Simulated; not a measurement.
# Optical spectrum of ZnH2O2 (model structure), level by level

Settings are changed, step by step, from a base run on ZnH2O2 (model structure). The structure is a model built here, which may or may not match a known phase.

Calculated with an electronic-structure code; DFT, PBE, plane-wave PAW, default files, scalar-relativistic, independent-particle optical response without local fields.

## (1) The structure

The cell holds 5 atoms: 1 Zn, 2 O and 2 H. Cell: a = 3.220 Å, b = 3.222 Å, c = 31.510 Å, α = 90.0°, β = 90.0°, γ = 120.1°. All Mn replaced by Zn in a single layer of MnH2O2. Vacuum lies along c. The height across the vacuum is the one that the program set for its solve, not the one typed.

## (2) Relaxation

The structure was built or cut out here, so it is relaxed before any spectrum is computed.

This step: DFT, PBE, plane-wave PAW, default files, scalar-relativistic, relaxation.

The input, input.yaml:

```yaml
crystal:
  lattice:
    - [3.21985043, 0.0, 0.0]
    - [-1.61666552, 2.78706558, 0.0]
    - [0.0, 0.0, 20.04086868]
  atoms:
    - { symbol: Zn, position: [0.0, 0.0, 0.50009123] }
    - { symbol: O, position: [0.67354974, 0.3366134, 0.44908459] }
    - { symbol: O, position: [0.32186861, 0.67176714, 0.55248544] }
    - { symbol: H, position: [0.73522863, 0.40303933, 0.40381636] }
    - { symbol: H, position: [0.4177356, 0.76903388, 0.59618364] }
  periodic: [true, true, false]
kpoints:
  mp_grid: { grid: [10, 10, 1] }
scf:
  occupations: { method: fermi_dirac, width: 0.05 }
hamiltonian:
  xc: pbe
  pseudopotentials: { kind: paw }
output:
  forces: true
  stress: true
relax:
  f_tol: 0.02
  max_steps: 50
  cell: {}
```

Run with:

```sh
$ dft run input.yaml --threads 4 --pin off --max-ram 8192MiB --backend cpu --events-out ev --progress --plain --runs-dir out
```

Numbers of over 12 decimals in the logs are rounded to 6 here.

Output:

```text
[...]
cell:  # Å, volume = 285.7419 Å³
    - [3.235725, 0.00368481, 0]
    - [-1.621447, 2.800670, 0]
    - [0, 0, 31.510415]
  atoms:
    - { symbol: Zn, position: [0.029706, 0.036134, 0.318216] }
    - { symbol: O, position: [0.696379, 0.369417, 0.285576] }
    - { symbol: O, position: [0.362998, 0.702784, 0.350854] }
    - { symbol: H, position: [0.696354, 0.369226, 0.254884] }
    - { symbol: H, position: [0.362946, 0.702893, 0.381546] }
[key lines of the parts left out:]
SCF converged after 7 iterations
Free energy (F): -4486.219451 eV
Fermi energy:    -2.747054 eV
P = ½ c Tr σ = 0.0322 N/m
```

Run time: 23 s. Hardware: 4 threads of Intel Xeon Platinum 8488C (Sapphire Rapids), shared host; peak memory 0.74 GiB; 87 s of CPU time.

With the open boundary the program solves in a cell lengthened to 31.5 Å along the normal; volumes below are of that cell.

Step by step:

| step | energy less that of the first step (eV) | largest force component (eV/Å) | volume (Å³) |
| --- | --- | --- | --- |
| 1 | 0.0000 | 2.1080 | 282.77 |
| 2 | -0.0943 | 0.4014 | 282.66 |
| 3 | -0.1080 | 0.7124 | 284.19 |
| 4 | -0.1271 | 0.1166 | 284.99 |
| 5 | -0.1268 | 0.0420 | 286.16 |
| 6 | -0.1274 | 0.0012 | 285.74 |
| 7* | -0.1301 | 0.0010 | 285.74 |

Relaxation steps marked * repeat the geometry before them on a plane-wave basis chosen anew for their cell, so energy and pressure can jump there.

| cell as run | before | after | change |
| --- | --- | --- | --- |
| a (Å) | 3.220 | 3.236 | +0.5 % |
| b (Å) | 3.222 | 3.236 | +0.4 % |
| γ (°) | 120.12 | 120.00 | -0.1 % |

The atoms that moved most (Å, along periodic axes as changes of fractional coordinates times the final cell, across vacuum about the mean position):

| atom | dx | dy | dz | length |
| --- | --- | --- | --- | --- |
| H5 | -0.070 | -0.185 | 0.075 | 0.212 |
| H4 | -0.071 | -0.095 | -0.061 | 0.133 |
| O3 | 0.083 | 0.087 | -0.017 | 0.121 |
| Zn1 | 0.038 | 0.101 | 0.005 | 0.108 |
| O2 | 0.021 | 0.092 | -0.001 | 0.094 |

The relaxed structure:

```xyz
5
Lattice="3.2357 0.0037 0.0000 -1.6214 2.8007 0.0000 0.0000 0.0000 31.5104" Properties=species:S:1:pos:R:3
Zn    0.0375    0.1013   10.0271
O     1.6543    1.0372    8.9986
O     0.0350    1.9696   11.0555
H     1.6545    1.0366    8.0315
H     0.0347    1.9699   12.0227
```

The relaxation ends with a largest force component of 9.9e-4 eV/Å.

## (3) Spectrum

The spectrum is a sum over vertical transitions between filled and empty bands at the fixed density, so many empty bands are needed.

This step: DFT, PBE, plane-wave PAW, default files, scalar-relativistic, independent-particle optical response without local fields.

The input, input.yaml:

```yaml
crystal:
  lattice:
    - [3.2357251687, 0.0036848085, 0.0]
    - [-1.6214465929, 2.800669668, 0.0]
    - [0.0, 0.0, 31.5104147936]
  atoms:
    - { symbol: Zn, position: [0.0297058846, 0.0361343681, 0.3182155265] }
    - { symbol: O, position: [0.6963791556, 0.3694169686, 0.2855763907] }
    - { symbol: O, position: [0.3629975824, 0.7027835869, 0.3508537196] }
    - { symbol: H, position: [0.6963539279, 0.3692258123, 0.2548843846] }
    - { symbol: H, position: [0.3629460294, 0.7028930141, 0.3815459807] }
  periodic: [true, true, false]
kpoints:
  mp_grid: { grid: [9, 9, 1] }
scf:
  occupations: { method: fixed }
hamiltonian:
  xc: pbe
  pseudopotentials: { kind: paw }
output:
  optics:
    e_range: [0, 15]
    de: 0.05
    sigma: 0.1
    nscf_kmesh: { grid: [14, 14, 1] }
    bands: { spectra_wanted_up_to: 15 }
```

Output:

```text
[...]
Crystal: 5 atoms, lattice volume = 285.742 Å³
Basis set: ecut = 420 eV, 5685 PW (Γ)
Bands: 18, of which v1, the nominal top of the filled ones, is band 13 counted from 1 (12 counted from 0)
[...]
k-points: 41 of 81 (time reversal used)
[...]
SCF 1 converged in 11 iterations: F = -4486.219552 eV  dr2 = 6.66e-13
[...]
SCF converged after 11 iterations
Free energy (F): -4486.219552 eV
[...]
Fermi energy:    -4.004727 eV
[...]
(head of the table of spectra)
# eps_inf(xx yy zz) = 1.374998 1.375008 1.337431
# eps_inf_bands = all
# eps_inf_summed_bands(xx yy zz) = 1.342953 1.342962 1.311671
# eps_inf_completed(xx yy zz) = 1.374998 1.375008 1.337431
# k_sum = mesh_cells
# eps2_relative_error = 0.0013
# eps_inf_relative_error = 0.0056
# f_sum_n_eff(xx yy zz) = 8.550094 8.549693 10.580347 of n_electrons = 26.000000
# f_sum_n_eff_momentum_only(xx yy zz) = 8.244893 8.245141 10.162995
# n_bands = 66
# n_bands_set_by = photon_energy
# valid_up_to_ev = 20.395679
# evaluated_top_ev = 43.450000
# all_electron_strengths = true
# band_completion = completed
# lanczos_steps = 8
# wanted_up_to_ev = 15.000000
# change_inside_cells = 0.0006 (estimated)
```

Run time: 62 s. Hardware: 4 threads; peak memory 2.1 GiB; 4 min of CPU time.

Read-outs, printed or worked out from the files:

```
static polarisability along x                         : 0.9403 Å
onset (0.5 % absorbance, or the direct gap if higher) : 3.095 eV
strongest absorbance peak                             : 14.26 eV
peak absorbance                                       : 10.87 %
least direct gap on the mesh                          : 2.364 eV
bands summed                                          : 66
spectra valid up to                                   : 20.40 eV
program's estimate of the k-sum error in Im epsilon   : 0.13 %
electrons in the f-sum                                : 8.550
```

The absorbance of the free sheet, E ∥ x or y has structure finer than the step of the table below, so its rows give means over 0.5 eV, whole bins alone (the curve runs from 0 to 15 eV). Peaks (eV: height): 9.25: 6.38, 11.15: 6.52, 14.25: 10.9.

Table of absorbance of the free sheet, E ∥ x or y by photon energy; means over each step:

| photon energy (eV) | absorbance of the free sheet, E ∥ x or y (%) |
| --- | --- |
| 2.0 | 7.1e-5 |
| 2.5 | 0.0825 |
| 3.0 | 0.419 |
| 3.5 | 1.87 |
| 4.0 | 1.57 |
| 4.5 | 1.24 |
| 5.0 | 1.21 |
| 5.5 | 1.44 |
| 6.0 | 1.88 |
| 6.5 | 2.60 |
| 7.0 | 2.47 |
| 7.5 | 3.27 |
| 8.0 | 3.88 |
| 8.5 | 4.84 |
| 9.0 | 5.82 |
| 9.5 | 6.06 |
| 10.0 | 5.50 |
| 10.5 | 5.33 |
| 11.0 | 5.73 |
| 11.5 | 5.52 |
| 12.0 | 4.93 |
| 12.5 | 5.93 |
| 13.0 | 5.97 |
| 13.5 | 7.43 |
| 14.0 | 8.89 |
| 14.5 | 9.06 |

## (4) Sum at the mesh points, 13×13×1

Without k·p interpolation the sum runs over the mesh points alone, as most programs do it; it is cheaper and noisier.

Changes to input.yaml since step 3:

```diff
@@ -24,3 +24,4 @@
     sigma: 0.1
-    nscf_kmesh: { grid: [14, 14, 1] }
+    nscf_kmesh: { grid: [13, 13, 1] }
+    kdotp_interpolation: "off"
     bands: { spectra_wanted_up_to: 15 }
```

Output:

```text
[...]
Crystal: 5 atoms, lattice volume = 285.742 Å³
Basis set: ecut = 420 eV, 5685 PW (Γ)
Bands: 18, of which v1, the nominal top of the filled ones, is band 13 counted from 1 (12 counted from 0)
[...]
k-points: 41 of 81 (time reversal used)
[...]
SCF 1 converged in 11 iterations: F = -4486.219552 eV  dr2 = 6.66e-13
[...]
SCF converged after 11 iterations
Free energy (F): -4486.219552 eV
[...]
Fermi energy:    -4.004727 eV
[...]
(head of the table of spectra)
# eps_inf(xx yy zz) = 1.374964 1.374968 1.337385
# eps_inf_bands = all
# eps_inf_summed_bands(xx yy zz) = 1.342978 1.342981 1.311635
# eps_inf_completed(xx yy zz) = 1.374964 1.374968 1.337385
# k_sum = mesh_points (output.optics.kdotp_interpolation: off)
# eps_inf_relative_error = 0.0018
# f_sum_n_eff(xx yy zz) = 8.557597 8.557453 10.574488 of n_electrons = 26.000000
# f_sum_n_eff_momentum_only(xx yy zz) = 8.254335 8.254040 10.157879
# n_bands = 66
# n_bands_set_by = photon_energy
# valid_up_to_ev = 20.542189
# evaluated_top_ev = 42.750000
# all_electron_strengths = true
# band_completion = completed
# lanczos_steps = 8
# wanted_up_to_ev = 15.000000
```

Wall time 34 s (4 threads); peak memory 1.6 GiB.

Numbers from this step:

| Quantity | Value |
| --- | --- |
| static polarisability along x | 0.9402 Å |
| spectra valid up to | 20.54 eV |
| electrons in the f-sum | 8.558 |

The sum runs over mesh points 0.17 Å⁻¹ apart with no interpolation, so peaks are partly noise of the mesh and static values carry its error.

The absorbance of the free sheet has structure finer than the step of the table below, so its rows give means over 0.5 eV, whole bins alone (the curve runs from 0 to 15 eV). Peaks (eV: height): base run 9.25: 6.38, 11.15: 6.52, 14.25: 10.9; sum at the mesh points, 13×13×1 8.55: 7.39, 9.80: 7.49, 11.25: 7.88, 12.20: 7.07, 13.15: 7.23, 13.80: 10.4, 14.25: 10.5.

The runs together. Absorbance of the free sheet against photon energy; means over each step:

| photon energy (eV) | base run (%) | sum at the mesh points, 13×13×1 (%) |
| --- | --- | --- |
| 2.0 | 7.1e-5 | 0 |
| 2.5 | 0.0825 | 0.100 |
| 3.0 | 0.419 | 0.468 |
| 3.5 | 1.87 | 1.90 |
| 4.0 | 1.57 | 1.51 |
| 4.5 | 1.24 | 1.17 |
| 5.0 | 1.21 | 1.23 |
| 5.5 | 1.44 | 1.37 |
| 6.0 | 1.88 | 2.04 |
| 6.5 | 2.60 | 2.48 |
| 7.0 | 2.47 | 2.56 |
| 7.5 | 3.27 | 2.97 |
| 8.0 | 3.88 | 4.19 |
| 8.5 | 4.84 | 4.77 |
| 9.0 | 5.82 | 5.98 |
| 9.5 | 6.06 | 5.61 |
| 10.0 | 5.50 | 5.97 |
| 10.5 | 5.33 | 4.95 |
| 11.0 | 5.73 | 5.87 |
| 11.5 | 5.52 | 5.25 |
| 12.0 | 4.93 | 5.47 |
| 12.5 | 5.93 | 5.22 |
| 13.0 | 5.97 | 6.61 |
| 13.5 | 7.43 | 6.97 |
| 14.0 | 8.89 | 9.03 |
| 14.5 | 9.06 | 9.08 |

The static polarisability stays at 0.940 Å and the least direct gap stays at 2.36 eV, in 55 % of the base run's time.

## (5) Functional LDA

The cell stays as it is, so only the potential changes with the functional.

This step: DFT, LDA, plane-wave PAW, default files, scalar-relativistic, independent-particle optical response without local fields.

Changes to input.yaml since step 4:

```diff
@@ -17,3 +17,3 @@
 hamiltonian:
-  xc: pbe
+  xc: lda
   pseudopotentials: { kind: paw }
@@ -24,4 +24,3 @@
     sigma: 0.1
-    nscf_kmesh: { grid: [13, 13, 1] }
-    kdotp_interpolation: "off"
+    nscf_kmesh: { grid: [14, 14, 1] }
     bands: { spectra_wanted_up_to: 15 }
```

Output:

```text
[...]
Crystal: 5 atoms, lattice volume = 285.742 Å³
Basis set: ecut = 420 eV, 5685 PW (Γ)
Bands: 18, of which v1, the nominal top of the filled ones, is band 13 counted from 1 (12 counted from 0)
[...]
k-points: 41 of 81 (time reversal used)
[...]
SCF 1 converged in 12 iterations: F = -4388.411820 eV  dr2 = 5.44e-13
[...]
SCF converged after 12 iterations
Free energy (F): -4388.411820 eV
[...]
Fermi energy:    -4.223465 eV
[...]
(head of the table of spectra)
# eps_inf(xx yy zz) = 1.395973 1.395985 1.344372
# eps_inf_bands = all
# eps_inf_summed_bands(xx yy zz) = 1.364111 1.364123 1.318589
# eps_inf_completed(xx yy zz) = 1.395973 1.395985 1.344372
# k_sum = mesh_cells
# eps2_relative_error = 0.0015
# eps_inf_relative_error = 0.0055
# f_sum_n_eff(xx yy zz) = 8.648455 8.648383 10.601361 of n_electrons = 26.000000
# f_sum_n_eff_momentum_only(xx yy zz) = 8.383536 8.383372 10.204657
# n_bands = 65
# n_bands_set_by = photon_energy
# valid_up_to_ev = 20.447896
# evaluated_top_ev = 43.350000
# all_electron_strengths = true
# band_completion = completed
# lanczos_steps = 8
# wanted_up_to_ev = 15.000000
# change_inside_cells = 0.0006 (estimated)
```

Wall time 60 s (4 threads); peak memory 2.1 GiB; 3.9 min of CPU time.

Read-outs, printed or worked out from the files:

| Quantity | Value |
| --- | --- |
| static polarisability along x | 0.9929 Å |
| onset (0.5 % absorbance, or the direct gap if higher) | 3.158 eV |
| strongest absorbance peak | 14.06 eV |
| peak absorbance | 10.98 % |
| least direct gap on the mesh | 2.360 eV |
| bands summed | 65 |
| spectra valid up to | 20.45 eV |
| program's estimate of the k-sum error in Im epsilon | 0.15 % |
| electrons in the f-sum | 8.648 |

The absorbance of the free sheet has structure finer than the step of the table below, so its rows give means over 0.5 eV, whole bins alone (the curve runs from 0 to 15 eV). Peaks (eV: height): base run 9.25: 6.38, 11.15: 6.52, 14.25: 10.9; functional LDA 3.45: 2.51, 9.05: 6.62, 11.15: 6.95, 14.05: 11.0.

The runs together. Absorbance of the free sheet against photon energy; means over each step:

| photon energy (eV) | base run (%) | functional LDA (%) |
| --- | --- | --- |
| 2.0 | 7.1e-5 | 8.7e-5 |
| 2.5 | 0.0825 | 0.0881 |
| 3.0 | 0.419 | 0.372 |
| 3.5 | 1.87 | 2.19 |
| 4.0 | 1.57 | 1.84 |
| 4.5 | 1.24 | 1.46 |
| 5.0 | 1.21 | 1.25 |
| 5.5 | 1.44 | 1.59 |
| 6.0 | 1.88 | 1.95 |
| 6.5 | 2.60 | 2.81 |
| 7.0 | 2.47 | 2.77 |
| 7.5 | 3.27 | 3.48 |
| 8.0 | 3.88 | 4.27 |
| 8.5 | 4.84 | 5.59 |
| 9.0 | 5.82 | 6.32 |
| 9.5 | 6.06 | 5.79 |
| 10.0 | 5.50 | 5.57 |
| 10.5 | 5.33 | 5.35 |
| 11.0 | 5.73 | 6.06 |
| 11.5 | 5.52 | 5.43 |
| 12.0 | 4.93 | 5.21 |
| 12.5 | 5.93 | 6.24 |
| 13.0 | 5.97 | 6.47 |
| 13.5 | 7.43 | 8.11 |
| 14.0 | 8.89 | 10.0 |
| 14.5 | 9.06 | 8.57 |

The static polarisability goes from 0.940 to 0.993 Å, the least direct gap stays at 2.36 eV and the onset goes from 3.09 to 3.16 eV, at about the same cost.

## (6) The ladder

Times are for 4 threads of Intel Xeon Platinum 8488C (Sapphire Rapids), shared host. The runs compared:

| no. | run | static polarisability along x (Å) | least direct gap on the mesh (eV) | time | memory (GiB) |
| --- | --- | --- | --- | --- | --- |
| 1 | spectrum | 0.9403 | 2.364 | 62 s | 2.1 |
| 2 | sum at the mesh points, 13×13×1 (k not converged) | 0.9402 | 2.364 | 34 s | 1.6 |
| 3 | functional LDA | 0.9929 | 2.360 | 60 s | 2.1 |

## (7) What came out

| Item | Value |
| --- | --- |
| static polarisability along x | 0.940 Å |
| onset (0.5 % absorbance, or the direct gap if higher) | 3.09 eV |
| strongest absorbance peak | 14.3 eV |
| peak absorbance | 10.9 % |

In words: The static polarisability moves most in “functional LDA” (+6 %). It changes by under 1 % in “sum at the mesh points, 13×13×1”. The absorbance passes 0.5 % only at 3.09 eV, 0.73 eV above the least direct gap: the lowest transitions are weak or forbidden for this polarisation, or few states take part. Across the runs of step 6 the static polarisability along x runs from 0.940 Å (sum at the mesh points, 13×13×1 (k not converged)) to 0.993 Å (functional LDA), while the wall time spans a factor of 1.8. Excitons and phonon-assisted transitions are missing, and so are local fields; PBE gaps are as a rule too small, which pulls the onset down and the polarisability up. In the base run ε includes the program's bounded estimate of what the bands above those summed add. In the base run the cell is 31.5 Å high, and the in-plane polarisability is (ε − 1) times that height over 4π; a run in another cell uses its own height. Besides steps told in other documents, this task had 1 step that ran out of time; those not told in a step above aren't shown.

[Logs are printed without paths, hosts, clocks, repeated set-up lines and the standing remarks that a program may print on its own settings, such as how far it seeks lower states.]

[Hosts, paths, dates, database ids (printed as entryN), source tags and the programs' standing remarks are cut or masked in the printed files.]
